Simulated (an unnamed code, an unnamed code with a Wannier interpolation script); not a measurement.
# Settings in Wannier-interpolated G0W0: CaTiO3 (I4/mcm), part 2 of 2

Aim: vary the Wannier model and the GW settings for CaTiO3 (I4/mcm) and see what the interpolated bands lose.

unnamed code; maximally localised Wannier functions, LDA, plane waves, PAW. Known limits of the many-body steps: not at the basis limit; coarse k mesh.

So far. Step 4 (Wannier model on 4×4×4): Near the gap the model misses directly solved bands by 0.9 meV r.m.s. and by 10 meV at most in the window tested. This tests the starting bands, not the corrections carried with them.

**5. A faulty Wannier input**

File input.yaml:

```yaml
crystal:
  lattice:
    - [-2.7492, 2.7492, 3.8914]
    - [2.7492, -2.7492, 3.8914]
    - [2.7492, 2.7492, -3.8914]
  atoms:
    - { symbol: Ca, position: [0.75, 0.25, 0.5] }
    - { symbol: Ca, position: [0.25, 0.75, 0.5] }
    - { symbol: Ti, position: [0.0, 0.0, 0.0] }
    - { symbol: Ti, position: [0.5, 0.5, 0.0] }
    - { symbol: O, position: [0.25, 0.25, 0.0] }
    - { symbol: O, position: [0.75, 0.75, 0.0] }
    - { symbol: O, position: [0.7284, 0.2284, 0.9568] }
    - { symbol: O, position: [0.2284, 0.2716, 0.5] }
    - { symbol: O, position: [0.2716, 0.7716, 0.0432] }
    - { symbol: O, position: [0.7716, 0.7284, 0.5] }
kpoints:
  mp_grid: { grid: [4, 4, 4] }
hamiltonian:
  xc: lda
scf:
  occupations: { method: fixed }
  n_extra_bands: 62
output:
  wannier:
    kmesh: [4, 4, 4]
    projections: [{ species: Ti, l: d, shell: 3 }]
    minimise: true
    write_hr: true
    seedname: w
    conv_tol: 1.0e-07
    max_iter: 4000
    disentanglement:
      window: [3.62, 17.49]
      frozen_window: [3.62, 13.34]
      conv_tol: 1.0e-08
```

The run is started by

```bash
dft run input.yaml --threads 3 --pin off --max-ram 92160MiB --backend cuda --events-out ev --progress --plain --runs-dir out --devices 1 --max-vram 13GiB
```

Numbers of over 12 decimals in the logs are rounded to 6 here.

The log of the run:

```text
scf.n_extra_bands = 62 over 40 filled bands (N_el = 80.0): the run solves 102 bands
GPUs: using 1 of 1 available (devices: 1).
Engine: dft, x86_64-unknown-linux-gnu
Pseudopotentials: kind: paw
Pseudopotential: Ca, paw, valence charge 10, recommended cutoff 420 eV (normal), Ca.paw
Pseudopotential: Ti, paw, valence charge 12, recommended cutoff 420 eV (normal), Ti.paw
Pseudopotential: O, paw, valence charge 6, recommended cutoff 420 eV (normal), O.paw
Functional definition: SPW92
  exchange = slater_x
  correlation = pw_c
device memory: the entry about to start is reckoned to put 4.3 GiB on a device that reports 64.9 GiB free (of which the cap on the GPU budget leaves the run 13.0 GiB)
GPU FFT provider: cuFFT
GPU libraries: cuBLAS 13.8.2, cuFFT 12.4.0, cuSOLVER 12.3.4
Crystal: 10 atoms, lattice volume = 117.646 Å³
Basis set: ecut = 420 eV, 2277 PW (Γ)
Bands: 102, of which v1, the nominal top of the filled ones, is band 40 counted from 1 (39 counted from 0)
Symmetry: 16 space group operations
Space group: I4/mcm (ITA 140), of the structure as read, at distance tolerance 4.9e-5 Å
k-points: 13 of 64
Non-local potential: Ca, projectors of the file, l = 0: 3, l = 1: 2, l = 2: 2
Non-local potential: Ti, projectors of the file, l = 0: 3, l = 1: 2, l = 2: 3, l = 3: 1
Non-local potential: O, projectors of the file, l = 0: 2, l = 1: 2, l = 2: 1
PAW form: soft (Blöchl's): semilocal exchange-correlation on the pseudo side does not see the compensation charge
PAW frozen core: Ca, regenerated for the run's functional, and the local potential with it (the file was generated under x = pbe(κ = 0.804, μ = 0.219515), c = pbe(β = 0.066725))
[...]
NSCF: frozen V_eff on 17 k-points
the Wannier pass solved 17 of the 64 points of its mesh, and has the states at the others by symmetry: states obtained by the crystal's operations at points that were solved too leave a residual of 3.16e-13 eV (read by the count's bands and the next), within 8.33e-6 eV
SCF converged after 8 iterations
Free energy (F): -11794.417908 eV
Harris-Foulkes:  -11794.417908 eV  (|F-HF|=4.35e-9)
Internal energy: -11794.417908 eV  (E = F + TS)
E sigma→0 (E₀):  -11794.417908 eV
Fermi energy:    8.580814 eV
--- Per-component energies (eV) ---
  E_band       = -601.728949
  E_kinetic    = 2141.711743
  E_local      = -4965.291747  (includes V_loc(G=0)·N_el)
  E_nonlocal   = 443.411569
  E_hartree    = 1806.010612
  E_xc         = -902.942984
  E_vxc        = -1148.161964  (∫ρ·V_xc dr)
  E_paw        = -4506.203322  (= ΣΔE_a)
  E_vpaw       = -685.435857  (= ΣTr[D̂ρ^β])
  E_aug_tail   = 0.015251  (compensation charges beyond the density's cutoff)
  E_ewald      = -5812.928791
  E_core_change = 1.799761  (= ΣΔE_core)
  E_smearing   = -0.000000  (= −TS)
  E_closure    = 0.000000  (closes the sum)
  Σ components = -11794.417908   (vs F -11794.417908, Δ=0.00e0)
--- Band table (eV; the first three rows and the last of 13) ---
  k-point 0: bands = [... 36 lower, 8.1753, 8.4555, 8.5808, 8.5808, 10.4410, 10.4410, 10.4470, 12.6974, ... 58 higher]
  k-point 1: bands = [... 36 lower, 7.9114, 7.9646, 7.9704, 8.5654, 10.5097, 11.4818, 11.5058, 12.5404, ... 58 higher]
  k-point 2: bands = [... 36 lower, 6.8943, 7.8759, 7.8907, 8.5274, 10.5910, 12.3128, 12.3258, 12.3304, ... 58 higher]
  k-point 12: bands = [... 36 lower, 6.8809, 7.9211, 7.9211, 8.4661, 10.6200, 12.2822, 12.2822, 12.4746, ... 58 higher]
WARN: one of the run's output files is refused, and neither it nor the files that depend on it are written in full: <dir> frozen window holds 26 > num_wann = 10 bands at ik = 0 (ik counts from 0, the k-points of the .win, .mmn and .eig files from 1)
```

Wall time 7.4 s (1 × NVIDIA H100 80GB HBM3 (shared by 6 runs) with 3 threads of AMD EPYC 7R13 (Zen 3), shared host); peak memory 1.1 GiB.

The run ended with an error after its SCF cycle had converged; no result of it is taken.

The fault put into this input: trial orbitals that do not span the target bands.

**6. G0W0: 4×4×4 mesh, 490 empty bands, screening to 150 eV**

G0W0 replaces the xc potential by the self-energy, built once from these orbitals. Only a window of levels is corrected, while the sums run over the empty bands that the input names.

This step: G0W0 on LDA, plane waves, PAW.

input.yaml, the sections that differ from step 5:

```yaml
scf:
  occupations: { method: fixed }
gw:
  n_empty_bands: 490
  ecut_chi: 150.0
  qp_bands: [v18, c9]
  screening: { model: contour_deformation }
# crystal, kpoints, hamiltonian: as in step 5
# output: removed
```

The log of the run:

```text
GPUs: using 1 of 1 available (devices: 1).
[...]
GPU FFT provider: cuFFT
GPU libraries: cuBLAS 13.8.2, cuFFT 12.4.0, cuSOLVER 12.3.4
Crystal: 10 atoms, lattice volume = 117.646 Å³
Basis set: ecut = 420 eV, 2277 PW (Γ)
Bands: 50, of which v1, the nominal top of the filled ones, is band 40 counted from 1 (39 counted from 0)
Symmetry: 16 space group operations
[...]
k-points: 13 of 64
[...]
12    45     12.4746   -14.7683    -7.4808   -23.6438  0.6836    13.9439    13.8692  root
    12    46     12.5772   -14.1110    -7.6608   -23.3079  0.6994    14.1952    14.1134  root
    12    47     13.1899   -15.5448    -7.3642   -24.5066  0.7063    14.8693    14.7876  root
    12    48     13.9591   -15.7299    -7.0322   -24.3598  0.7149    15.6331    15.5568  root
    12    49     14.5827    -8.7304    -5.6380   -16.2655  0.7744    16.5726    16.4798  root ?
[key lines of the parts left out:]
SCF converged after 8 iterations
Free energy (F): -11794.417908 eV
Fermi energy:    8.580790 eV
```

The job ended after 38 s (1 × NVIDIA H100 80GB HBM3 (shared by 6 runs) with 3 threads; peak memory 1.7 GiB; 55 s of CPU time).

The G0W0 gap on the mesh is 3.563 eV.

**7. G0W0: 2×2×2 mesh, 490 empty bands, screening to 150 eV**

Edit input.yaml of step 6 so:

```diff
@@ -17,3 +17,3 @@
 kpoints:
-  mp_grid: { grid: [4, 4, 4] }
+  mp_grid: { grid: [2, 2, 2] }
 hamiltonian:
```

The log of the run:

```text
GPUs: using 1 of 1 available (devices: 1).
[...]
concurrent solve slots: 2 of 3 are kept, ahead of what memory takes: no pass of the eigensolver takes more rounds on 2
[...]
GPU FFT provider: cuFFT
GPU libraries: cuBLAS 13.8.2, cuFFT 12.4.0, cuSOLVER 12.3.4
Crystal: 10 atoms, lattice volume = 117.646 Å³
Basis set: ecut = 420 eV, 2277 PW (Γ)
[...]
3    45     12.4274   -14.7775    -7.5334   -23.6567  0.6814    13.8489    13.7732  root
     3    46     12.5156   -14.0700    -7.7965   -23.3444  0.6947    14.0832    13.9936  root
     3    47     13.1238   -15.4381    -7.5389   -24.5083  0.7002    14.7473    14.6551  root
     3    48     13.9039   -15.7394    -7.1742   -24.4343  0.7067    15.5070    15.4247  root
     3    49     14.5832    -8.7005    -5.8616   -16.2842  0.7638    16.4574    16.3053  root ?
[key lines of the parts left out:]
SCF converged after 8 iterations
Free energy (F): -11794.082622 eV
Fermi energy:    8.639541 eV
```

Wall time 12 s (1 × NVIDIA H100 80GB HBM3 (shared by 6 runs) with 3 threads); peak memory 1.3 GiB.

The G0W0 gap on the mesh is 3.333 eV.

**8. G0W0: 4×4×4 mesh, 228 empty bands, screening to 90 eV, plasmon pole**

Edit input.yaml of step 7 so:

```diff
@@ -17,3 +17,3 @@
 kpoints:
-  mp_grid: { grid: [2, 2, 2] }
+  mp_grid: { grid: [4, 4, 4] }
 hamiltonian:
@@ -23,5 +23,5 @@
 gw:
-  n_empty_bands: 490
-  ecut_chi: 150.0
+  n_empty_bands: 228
+  ecut_chi: 90
   qp_bands: [v18, c9]
-  screening: { model: contour_deformation }
+  screening: { model: godby_needs }
```

The log of the run:

```text
GPUs: using 1 of 1 available (devices: 1).
[...]
GPU FFT provider: cuFFT
GPU libraries: cuBLAS 13.8.2, cuFFT 12.4.0, cuSOLVER 12.3.4
Crystal: 10 atoms, lattice volume = 117.646 Å³
Basis set: ecut = 420 eV, 2277 PW (Γ)
Bands: 50, of which v1, the nominal top of the filled ones, is band 40 counted from 1 (39 counted from 0)
Symmetry: 16 space group operations
[...]
k-points: 13 of 64
[...]
0    30      5.5709   -24.8444     5.2543   -19.2666  0.7618     5.2494     5.2474  root
[...]
12    46     12.5772   -14.1110    -7.1170   -23.3079  0.7639    14.6953    14.6571  root
    12    47     13.1899   -15.5448    -6.8252   -24.5066  0.7645    15.3682    15.3266  root
    12    48     13.9591   -15.7299    -6.5087   -24.3598  0.7706    16.1124    16.0803  root
    12    49     14.5827    -8.7304    -5.2800   -16.2655  0.8315    16.8669    16.8379  root
[key lines of the parts left out:]
SCF converged after 8 iterations
Free energy (F): -11794.417908 eV
Fermi energy:    8.580790 eV
```

The job ended after 60 s (1 × NVIDIA H100 80GB HBM3 (shared by 6 runs) with 3 threads; peak memory 1.8 GiB).

The G0W0 gap on the mesh is 3.594 eV.

**9. Interpolated results**

Times are wall times on 1 × NVIDIA H100 80GB HBM3 (shared by 6 runs) with 3 threads of AMD EPYC 7R13 (Zen 3), shared host, good to a factor of about two.

```
GW mesh  empty bands  cutoff (eV)            frequency  gap on mesh (eV)  gap over zone (eV)  direct gap (eV)  valence width (eV)  GW time
  4×4×4          490          150  contour deformation             3.563               3.563            3.563               4.750     38 s
  2×2×2          490          150  contour deformation             3.333               3.440            3.450               4.826     12 s
  4×4×4          228           90         plasmon pole             3.594               3.594            3.594               5.265     60 s
```

**10. Results**

```json
{"4×4×4 mesh, 490 empty bands, screening to 150 eV": "3.56 eV", "2×2×2 mesh, 490 empty bands, screening to 150 eV": "3.44 eV", "4×4×4 mesh, 228 empty bands, screening to 90 eV, plasmon pole": "3.59 eV"}
```

In words: The largest change, −0.12 eV in the gap over the zone, comes with 2×2×2 mesh, 490 empty bands, screening to 150 eV. The first run is a reference, not a converged one, and where a row moves several settings no single cause can be named. Rows on another GW mesh add that mesh's corrections to the bands of the one model. With 2×2×2 mesh, 490 empty bands, screening to 150 eV the gap over the zone moves by −0.12 eV and that on the mesh by −0.23 eV. With 4×4×4 mesh, 228 empty bands, screening to 90 eV, plasmon pole the gap over the zone moves by +0.03 eV and that on the mesh by +0.03 eV. Gaps over the zone and on the mesh differ where an edge lies off the mesh, or where a GW run starts from another density: the starting gap over the zone is 1.860 eV, on the GW meshes it is 1.860 eV and 1.743 eV.

[Paths, hosts, dates, memory and timing lines, banners, echoed tables and standing remarks are left out of the program output.]

[Logs are printed without paths, hosts, clocks, repeated set-up lines and the standing remarks that a program may print on its own settings, such as how far it seeks lower states.]

[Runs of the session that timed out or met a known fault of the program may be left out.]

[Hosts, paths, dates, database ids (printed as entryN), source tags and the programs' standing remarks are cut or masked in the printed files.]
